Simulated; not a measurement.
**In_Si in SiC (P6_3mc), charge +1**

One charge state (+1) of a substitutional impurity in SiC (P6_3mc), run in a cell of 108 host atoms with 1 Si taken out and 1 In put in.

Main program and level: unnamed code; plane-wave PAW DFT, r2SCAN; relaxation and single points of a defect supercell at fixed charge in a uniform background.

### Step 1. The structure

The cell holds 108 atoms: 53 Si, 54 C and 1 In. Its edges and angles: a = 9.236 Å, b = 9.236 Å, c = 15.108 Å, α = 90.0°, β = 90.0°, γ = 120.0°. It derives from SiC (space group P6_3mc). Nearest the centre at fractional (0.667, 0.667, 0.500): In101 at 0.00 Å, C71 at 1.89 Å, C107 at 1.89 Å, C59 at 1.89 Å, C104 at 1.89 Å, Si77 at 3.08 Å, Si53 at 3.08 Å, Si5 at 3.08 Å. The cell carries charge +1.

The host's dielectric constants go in as inputs: (7.09, 7.09, 7.35) for the electrons alone, (10.43, 10.43, 10.95) with the ions, computed on the host (DFPT, PBEsol, on the r2SCAN cell), and a cell off the functional's own equilibrium shifts the ionic part.

The cell's shortest repeat is 9.2 Å.

### Step 2. Geometry, r2SCAN

Each atom starts 0.05 Å or so off its site in a random direction: a symmetric start keeps its symmetry, and would miss off-centre moves and Jahn–Teller distortions. Forces are taken at one point at (¼, ¼, ¼). The cell holds 1 electron fewer than the neutral one, with a uniform background that keeps it neutral on the whole.

qp1.relax/input.yaml

```yaml
crystal:
  lattice:
    - [3.07866498, 0.0, 0.0]
    - [-1.53933249, 2.66620208, 0.0]
    - [0.0, 0.0, 15.1078644]
  atoms:
    - { symbol: Si, position: [0.33333333, 0.66666667, 0.8329854] }
    - { symbol: Si, position: [0.66666667, 0.33333333, 0.3329854] }
    - { symbol: Si, position: [0.66666667, 0.33333333, 0.66650102] }
    - { symbol: Si, position: [0.33333333, 0.66666667, 0.16650102] }
    - { symbol: Si, position: [0.0, 0.0, 0.49972248] }
    - { symbol: Si, position: [0.0, 0.0, 0.99972248] }
    - { symbol: C, position: [0.0, 0.0, 0.87436694] }
    - { symbol: C, position: [0.0, 0.0, 0.37436694] }
    - { symbol: C, position: [0.33333333, 0.66666667, 0.70799668] }
    - { symbol: C, position: [0.66666667, 0.33333333, 0.20799668] }
    - { symbol: C, position: [0.66666667, 0.33333333, 0.54152848] }
    - { symbol: C, position: [0.33333333, 0.66666667, 0.04152848] }
  supercell: [3, 3, 1]
  defects: [{ substitution: { at: 100, symbol: In } }]
total_charge: 1
basis:
  ecutwfc: 500
  xc_grid: 2
hamiltonian:
  xc: r2scan
  pseudopotentials: { kind: paw, paw: { folder: soft_1 } }
kpoints:
  mp_grid: { grid: [1, 1, 1], shift: [0.25, 0.25, 0.25] }
scf:
  occupations: { method: fixed }
  max_iter: 100
output:
  forces: true
  charged_corrections:
    epsilon: [7.09, 7.09, 7.35]
    static_epsilon: [10.43, 10.43, 10.95]
relax:
  f_tol: 0.02
  max_steps: 80
  random_displacement: { amplitude: 0.05, seed: 403 }
checkpoint:
  write: "../qp1.relax.run"
  compress: false
  write_wavefunctions: true
  write_every: 100000
```

Launch:

```bash
> dft run input.yaml --threads 4 --pin off --max-ram 15073MiB --backend cpu --events-out ev --progress --plain --runs-dir out
```

Numbers of over 12 decimals in the logs are rounded to 6 here.

The log of the run:

```text
[... repeated set-up lines and file paths are left out, and long positions are rounded to six places ...]
Engine: dft, aarch64-unknown-linux-gnu
Pseudopotentials: kind: paw
Pseudopotential: Si, paw, valence charge 4, recommended cutoff 500 eV (meta_gga), soft_1/Si.paw
Pseudopotential: C, paw, valence charge 4, recommended cutoff 500 eV (meta_gga), soft_1/C.paw
Pseudopotential: In, paw, valence charge 13, recommended cutoff 500 eV (meta_gga), soft_1/In.paw
Functional definition: r2SCAN
  parameter k0 = 0.174
  parameter k1 = 0.065
  parameter a1 = 4.9479
  exchange = r2scan_x(k0 = k0, k1 = k1, a1 = a1)
  correlation = r2scan_c
Crystal: 108 atoms, lattice volume = 1116.095 Å³
Basis set: ecut = 500 eV, 28399 PW (Γ), exchange–correlation on 144×144×240 points (8 copies of the dense FFT grid, shifted against one another)
Bands: 328, of which v1, the nominal top of the filled ones, is band 220 counted from 1 (219 counted from 0)
Symmetry: 1 space group operations
k-points: 1
Non-local potential: Si, projectors of the file, l = 0: 2, l = 1: 2, l = 2: 1
Non-local potential: C, projectors of the file, l = 0: 2, l = 1: 2, l = 2: 1
Non-local potential: In, projectors of the file, l = 0: 2, l = 1: 2, l = 2: 2, l = 3: 1
PAW form: soft (Blöchl's): semilocal exchange-correlation on the pseudo side does not see the compensation charge
PAW frozen core: Si, regenerated for the run's functional (the file was generated under x = pbe(κ = 0.804, μ = 0.219515), c = pbe(β = 0.066725))
PAW frozen core: C, regenerated for the run's functional (the file was generated under x = pbe(κ = 0.804, μ = 0.219515), c = pbe(β = 0.066725))
PAW frozen core: In, regenerated for the run's functional (the file was generated under x = pbe(κ = 0.804, μ = 0.219515), c = pbe(β = 0.066725))
PAW one-centre angular grid: Si, 302 points (default); XC on 160 Gauss nodes
PAW one-centre angular grid: C, 302 points (default); XC on 219 of its mesh's 2255 points in the sphere
PAW one-centre angular grid: In, 590 points (default); XC on 160 Gauss nodes
Initial density: superposition of atomic densities (chi_scale 0.1, normalization cell, long waves kept (reshape's long-wave potential 0.22 eV rms))
Initial wavefunctions: pseudopotential atomic-orbital guess
Functional: x = r2scan, c = r2scan; τ floored in thin density (d = 2e-4 eV/Å³)
SCF iter   1: F=—  HF=-53167.637846 eV  |F-HF|=—  |Δ(HF+E_count)|=         —  Δρ=1.33e-1  dr2=2.51e2  dr2_τ=2.75e1  ethr=3.10e-3  ⟨swp⟩=5.0  Hψ=1124  notcnv=0  defer=105
preconditioner: auto → Resta (q_TF=auto, 2.336 Å⁻¹)  ε∞=3.8  [insulator: Δε(μ)=0.113 eV  Ē_g=13.832 eV  n_scr=244 (ndim 8)  ℏωp=23.3 eV  f_vac=0.000  ε∞_Penn≈3.8]
SCF iter   2: F=—  HF=-53106.318209 eV  |F-HF|=—  |Δ(HF+E_count)|=    6.13e1  Δρ=5.00e-2  dr2=2.79e1  dr2_τ=2.91e0  ethr=3.10e-3  ⟨swp⟩=4.0  Hψ=688  notcnv=0  defer=102
SCF iter   3: F=—  HF=-53108.220869 eV  |F-HF|=—  |Δ(HF+E_count)|=    1.90e0  Δρ=2.24e-2  dr2=8.71e0  dr2_τ=3.93e-1  ethr=3.10e-3  ⟨swp⟩=3.0  Hψ=516  notcnv=0  defer=105
SCF iter   4: F=—  HF=-53108.152940 eV  |F-HF|=—  |Δ(HF+E_count)|=   6.79e-2  Δρ=1.21e-2  dr2=2.72e0  dr2_τ=1.23e-1  ethr=1.98e-3  ⟨swp⟩=4.0  Hψ=399  notcnv=0  defer=106
SCF iter   5: F=—  HF=-53108.393778 eV  |F-HF|=—  |Δ(HF+E_count)|=   2.41e-1  Δρ=1.04e-2  dr2=3.44e0  dr2_τ=8.27e-2  ethr=6.17e-4  ⟨swp⟩=3.0  Hψ=340  notcnv=0  defer=106
SCF iter   6: F=—  HF=-53108.111274 eV  |F-HF|=—  |Δ(HF+E_count)|=   2.83e-1  Δρ=3.89e-3  dr2=3.18e-1  dr2_τ=3.69e-3  ethr=6.17e-4  ⟨swp⟩=2.0  Hψ=228  notcnv=0  defer=106
SCF iter   7: F=—  HF=-53108.105684 eV  |F-HF|=—  |Δ(HF+E_count)|=   5.59e-3  Δρ=2.23e-3  dr2=1.18e-1  dr2_τ=3.50e-3  ethr=7.23e-5  ⟨swp⟩=4.0  Hψ=444  notcnv=0  defer=106
SCF iter   8: F=—  HF=-53108.102283 eV  |F-HF|=—  |Δ(HF+E_count)|=   3.40e-3  Δρ=6.70e-4  dr2=1.06e-2  dr2_τ=2.74e-4  ethr=2.67e-5  ⟨swp⟩=2.0  Hψ=227  notcnv=0  defer=106
SCF iter   9: F=—  HF=-53108.102377 eV  |F-HF|=—  |Δ(HF+E_count)|=   9.44e-5  Δρ=3.68e-4  dr2=2.54e-3  dr2_τ=6.69e-5  ethr=2.40e-6  ⟨swp⟩=3.0  Hψ=392  notcnv=0  defer=106
SCF iter  10: F=—  HF=-53108.101870 eV  |F-HF|=—  |Δ(HF+E_count)|=   5.07e-4  Δρ=2.92e-4  dr2=1.56e-3  dr2_τ=1.81e-5  ethr=5.77e-7  ⟨swp⟩=1.0  Hψ=328  notcnv=0  defer=103
SCF iter  11: F=—  HF=-53108.101810 eV  |F-HF|=—  |Δ(HF+E_count)|=   6.03e-5  Δρ=7.43e-5  dr2=1.34e-4  dr2_τ=1.44e-6  ethr=3.53e-7  ⟨swp⟩=2.0  Hψ=227  notcnv=0  defer=104
SCF iter  12: F=-53108.101802 eV  HF=-53108.101805 eV  |F-HF|=2.64e-6  |Δ(HF+E_count)|=   5.11e-6  Δρ=1.33e-5  dr2=3.76e-6  dr2_τ=1.93e-7  ethr=2.27e-9  ⟨swp⟩=3.0  Hψ=1108  notcnv=0
SCF 1 converged in 12 iterations: F = -53108.101802 eV  dr2 = 3.76e-6
  greatest PAW one-centre occupation: 0.982 electrons in one spin orbital (limit 2), on the In atom at site 100 (counted from 0), in its partial waves of l = 2
relax step   1: F+E_penalty+E_count = -53108.10180229 eV  Δ(F+E_penalty+E_count) = +0.000e0 eV  max|allowed force component| = 6.548e0 eV/Å  Δτ_max = 0.0000 Å  (12 SCF iters, dr2 threshold 1.00e-5 eV, accepted)
[... the SCF cycles and remarks between the steps are left out from here to the last step ...]
relax step   2: F+E_penalty+E_count = -53112.70838871 eV  Δ(F+E_penalty+E_count) = -4.607e0 eV  max|allowed force component| = 1.539e0 eV/Å  Δτ_max = 0.1882 Å  (8 SCF iters, dr2 threshold 1.00e-4 eV, accepted)
relax step   3: F+E_penalty+E_count = -53113.49660153 eV  Δ(F+E_penalty+E_count) = -7.882e-1 eV  max|allowed force component| = 1.155e0 eV/Å  Δτ_max = 0.2000 Å  (7 SCF iters, dr2 threshold 1.00e-4 eV, accepted)
relax step   4: F+E_penalty+E_count = -53113.68603280 eV  Δ(F+E_penalty+E_count) = -1.894e-1 eV  max|allowed force component| = 1.912e-1 eV/Å  Δτ_max = 0.1798 Å  (7 SCF iters, dr2 threshold 8.34e-5 eV, accepted)
relax step   5: F+E_penalty+E_count = -53113.69757133 eV  Δ(F+E_penalty+E_count) = -1.154e-2 eV  max|allowed force component| = 5.886e-2 eV/Å  Δτ_max = 0.0105 Å  (7 SCF iters, dr2 threshold 2.29e-6 eV, accepted)
relax step   6: F+E_penalty+E_count = -53113.69878581 eV  Δ(F+E_penalty+E_count) = -1.214e-3 eV  max|allowed force component| = 4.467e-2 eV/Å  Δτ_max = 0.0050 Å  (8 SCF iters, accepted)
relax step   7: F+E_penalty+E_count = -53113.69908913 eV  Δ(F+E_penalty+E_count) = -3.033e-4 eV  max|allowed force component| = 2.599e-2 eV/Å  Δτ_max = 0.0018 Å  (7 SCF iters, accepted)
SCF iter   1: F=—  HF=-53113.699824 eV  |F-HF|=—  |Δ(HF+E_count)|=         —  Δρ=3.20e-4  dr2=3.67e-3  dr2_τ=1.44e-4  ethr=8.57e-6  ⟨swp⟩=4.0  Hψ=405  notcnv=0  defer=106
SCF iter   2: F=—  HF=-53113.700301 eV  |F-HF|=—  |Δ(HF+E_count)|=   4.77e-4  Δρ=5.11e-4  dr2=1.33e-2  dr2_τ=3.49e-4  ethr=8.34e-7  ⟨swp⟩=2.0  Hψ=372  notcnv=0  defer=103
SCF iter   3: F=—  HF=-53113.699705 eV  |F-HF|=—  |Δ(HF+E_count)|=   5.96e-4  Δρ=6.41e-5  dr2=8.04e-5  dr2_τ=1.67e-6  ethr=8.34e-7  ⟨swp⟩=2.0  Hψ=285  notcnv=0  defer=102
SCF iter   4: F=—  HF=-53113.699181 eV  |F-HF|=—  |Δ(HF+E_count)|=   5.24e-4  Δρ=2.80e-5  dr2=1.79e-5  dr2_τ=1.15e-6  ethr=1.83e-8  ⟨swp⟩=2.0  Hψ=439  notcnv=0  defer=102
SCF iter   5: F=—  HF=-53113.699180 eV  |F-HF|=—  |Δ(HF+E_count)|=   1.61e-6  Δρ=1.13e-5  dr2=2.18e-6  dr2_τ=2.99e-8  ethr=4.07e-9  ⟨swp⟩=2.0  Hψ=235  notcnv=0  defer=102
SCF iter   6: F=—  HF=-53113.699180 eV  |F-HF|=—  |Δ(HF+E_count)|=   1.41e-8  Δρ=4.91e-6  dr2=6.61e-7  dr2_τ=3.90e-8  ethr=4.96e-10  ⟨swp⟩=2.0  Hψ=439  notcnv=0  defer=102
SCF iter   7: F=-53113.699180 eV  HF=-53113.699180 eV  |F-HF|=1.78e-8  |Δ(HF+E_count)|=   6.67e-8  Δρ=1.26e-6  dr2=2.97e-8  dr2_τ=1.43e-9  ethr=2.27e-11  ⟨swp⟩=3.0  Hψ=950  notcnv=0
SCF 8 converged in 7 iterations: F = -53113.699180 eV  dr2 = 2.97e-8
relax step   8: F+E_penalty+E_count = -53113.69917954 eV  Δ(F+E_penalty+E_count) = -9.041e-5 eV  max|allowed force component| = 3.325e-3 eV/Å  Δτ_max = 0.0016 Å  (7 SCF iters, accepted)
NSCF: frozen V_eff on 1 k-points
the band table was solved once a step of the walk had ended and its energy, with any forces and stress, was formed, with the checks that follow a solve (1720 applications of the Hamiltonian). They found nothing against the state; [...]
iter 1 solved again at ethr=6.75e-12 eV; its pass at ethr=3.10e-3 eV (dr2=2.97e-8 eV) is discarded
SCF iter   1: F=—  HF=-53113.699180 eV  |F-HF|=—  |Δ(HF+E_count)|=         —  Δρ=1.26e-6  dr2=2.98e-8  dr2_τ=1.43e-9  ethr=6.75e-12  ⟨swp⟩=1.0  Hψ=913  notcnv=0
SCF iter   2: F=-53113.699180 eV  HF=-53113.699180 eV  |F-HF|=4.32e-8  |Δ(HF+E_count)|=   2.31e-9  Δρ=1.09e-6  dr2=4.93e-8  dr2_τ=1.50e-9  ethr=6.75e-12  ⟨swp⟩=4.0  Hψ=748  notcnv=0
SCF 9 converged in 2 iterations: F = -53113.699180 eV  dr2 = 4.93e-8
NSCF: frozen V_eff on 1 k-points
the band table was solved once a step of the walk had ended and its energy, with any forces and stress, was formed, with the checks that follow a solve (1061 applications of the Hamiltonian). They found nothing against the state; [...]
SCF converged after 2 iterations
Free energy (F): -53113.699180 eV
Harris-Foulkes:  -53113.699180 eV  (|F-HF|=4.32e-8)
Internal energy: -53113.699180 eV  (E = F + TS)
E sigma→0 (E₀):  -53113.699180 eV
Fermi energy:    9.323723 eV
--- Per-component energies (eV) ---
  E_band       = 1366.358511
  E_kinetic    = 7380.181374
  E_local      = -6458.975216  (includes V_loc(G=0)·N_el)
  E_nonlocal   = 2688.082514
  E_hartree    = 2322.066931
  E_xc         = -5549.310305
  E_vxc        = -6395.008898  (∫ρ·V_xc dr)
  E_paw        = -37192.493283  (= ΣΔE_a)
  E_vpaw       = -791.876900  (= ΣTr[D̂ρ^β])
  E_aug_tail   = 0.000723  (compensation charges beyond the density's cutoff)
  E_vtau       = 299.823713  (kinetic-family band-sum trace: ∫τ·v_τ [+ j·A + Jᵃ·Aᵃ] dr)
  E_ewald      = -16298.828723
  E_core_change = -4.423194  (= ΣΔE_core)
  E_smearing   = -0.000000  (= −TS)
  E_closure    = -0.000000  (closes the sum)
  E_deformation_potential = 18.228763  (in the stress; not in F)
  Σ components = -53113.699180   (vs F -53113.699180, Δ=0.00e0)
--- Forces (eV/Å), atoms counted from 1 ---
  atom   1  Si    -0.00034243     0.00003448    -0.00039099
  atom   2  Si     0.00039309     0.00006708    -0.00041243
  [... 2 atoms left out ...]
  atom   5  Si    -0.00091804     0.00013454    -0.00086606
  [... 47 atoms left out ...]
  atom  53  Si    -0.00218831    -0.00020410    -0.00163738
  [... 5 atoms left out ...]
  atom  59  C     -0.00137042     0.00020938     0.00029945
  [... 5 atoms left out ...]
  atom  65  Si    -0.00137613     0.00119270    -0.00043115
  [... 5 atoms left out ...]
  atom  71  C      0.00104096     0.00073912    -0.00005545
  [... 5 atoms left out ...]
  atom  77  Si     0.00164660    -0.00145811    -0.00143608
  [... 11 atoms left out ...]
  atom  89  Si     0.00223693    -0.00133870    -0.00266658
  [... 11 atoms left out ...]
  atom 101  In    -0.00029754     0.00057254    -0.00170624
  [... 2 atoms left out ...]
  atom 104  C     -0.00079222     0.00137767     0.00039717
  [... 2 atoms left out ...]
  atom 107  C     -0.00251933     0.00036953    -0.00052870
  [... 1 atom left out ...]
  max |Σ_I F_I| component: 4.85e-2 eV/Å
--- Charged-cell corrections in eV (Makov–Payne, q = +1.000 e, ε = [10.430, 10.430, 10.950]) ---
  F (periodic)     = -53113.699180  (uncorrected; the corrections below are reported, never added to it)
  E_corr1          = +0.166523  (monopole, q²α_M/2ε̄L, of the cell on which ε is isotropic)
  F Makov-Payne    = -53113.532657  (F + E_corr1; no measured alignment; for a localised charge, not one spread in a band: unchecked)
  no potential alignment in this run, which stands beside a crystal: run the host's input off dft write-host-input, and read the two finished runs by dft place-levels (neither reads a slab, a wire or a sheet, whose cell leaves a vacuum)
--- Band table (eV) ---
  k-point 0: bands = ["-6.3249", "-6.0515", "-5.8827", "-5.7987", [... 320 left out ...] "18.2456", "18.2719", "18.3175", "18.3377"]
--- Relaxed structure (8 steps of the walk, 8 accepted, 0 SCFs on fresh bases) ---
  F+E_penalty+E_count = -53113.69917954 eV   max|allowed force component| = 3.325e-3 eV/Å
  atoms:
    - { symbol: Si, position: [0.111805, 0.221311, 0.833292] }
    - { symbol: Si, position: [0.221800, 0.112880, 0.332447] }
    [... 2 atoms left out ...]
    - { symbol: Si, position: [0.003149, 0.002436, 0.499835] }
    [... 47 atoms left out ...]
    - { symbol: Si, position: [0.331548, 0.330546, 0.500143] }
    [... 5 atoms left out ...]
    - { symbol: C, position: [0.541298, 0.420621, 0.547639] }
    [... 5 atoms left out ...]
    - { symbol: Si, position: [0.328471, 0.665340, 0.498261] }
    [... 5 atoms left out ...]
    - { symbol: C, position: [0.538626, 0.794434, 0.547183] }
    [... 5 atoms left out ...]
    - { symbol: Si, position: [0.667050, 0.004802, 0.498469] }
    [... 11 atoms left out ...]
    - { symbol: Si, position: [0.665460, 0.332434, 0.499743] }
    [... 11 atoms left out ...]
    - { symbol: In, position: [0.667211, 0.665873, 0.498400] }
    [... 2 atoms left out ...]
    - { symbol: C, position: [0.665310, 0.670494, 0.358783] }
    [... 2 atoms left out ...]
    - { symbol: C, position: [0.914852, 0.792838, 0.547626] }
    [... 1 atom left out ...]
```

Elapsed: 4.9 min, on 4 threads of Arm Neoverse V1, shared host; peak memory 3.1 GiB; 19 min of CPU time.

Step by step:

| step | energy less that of the first step (eV) | largest force component (eV/Å) |
| --- | --- | --- |
| 1 | 0.0000 | 6.5476 |
| 2 | -4.6066 | 1.5394 |
| 3 | -5.3948 | 1.1548 |
| 4 | -5.5842 | 0.1912 |
| 5 | -5.5958 | 0.0589 |
| 6 | -5.5970 | 0.0447 |
| 7 | -5.5973 | 0.0260 |
| 8 | -5.5974 | 0.0033 |

The atoms that moved most (Å, from the sites as typed, ahead of the random displacement, the mean shift of all atoms taken out):

| atom | dx | dy | dz | length |
| --- | --- | --- | --- | --- |
| C71 | -0.230 | 0.130 | 0.085 | 0.278 |
| C104 | -0.027 | 0.028 | -0.235 | 0.239 |
| C107 | 0.173 | 0.118 | 0.092 | 0.229 |
| C59 | -0.019 | -0.193 | 0.092 | 0.215 |
| Si62 | -0.029 | 0.024 | -0.061 | 0.072 |
| Si51 | 0.013 | -0.042 | 0.037 | 0.058 |
| Si99 | 0.042 | 0.004 | 0.038 | 0.057 |
| Si98 | -0.001 | 0.029 | -0.048 | 0.056 |

The largest force component ends at 0.0033 eV/Å, within the tolerance of 0.02 eV/Å. The energy fell by 5.60 eV, counted from the randomly displaced start.

Neighbours of In101 at the end:

| atom | distance (Å) |
| --- | --- |
| C59 | 2.098 |
| C104 | 2.110 |
| C107 | 2.116 |
| C71 | 2.185 |
| Si89 | 3.072 |
| Si29 | 3.075 |
| Si53 | 3.099 |
| Si50 | 3.101 |
| Si5 | 3.106 |
| Si98 | 3.111 |
| Si65 | 3.126 |
| Si77 | 3.131 |
| Si63 | 3.142 |
| Si62 | 3.147 |
| Si51 | 3.149 |
| Si99 | 3.150 |

(Continued in part 2 of 2.)

[Logs are printed without paths, hosts, clocks, repeated set-up lines and the standing remarks that a program may print on its own settings, such as how far it seeks lower states.]

[Hosts, paths, dates, database ids (printed as entryN), source tags and the programs' standing remarks are cut or masked in the printed files.]

[A defect's name tells the site on which it was built; relaxed atoms can leave that site.]

[For some hosts the program warned that the k-mesh of the response run may be too coarse for force constants and the static dielectric constant; such warnings are not shown here.]
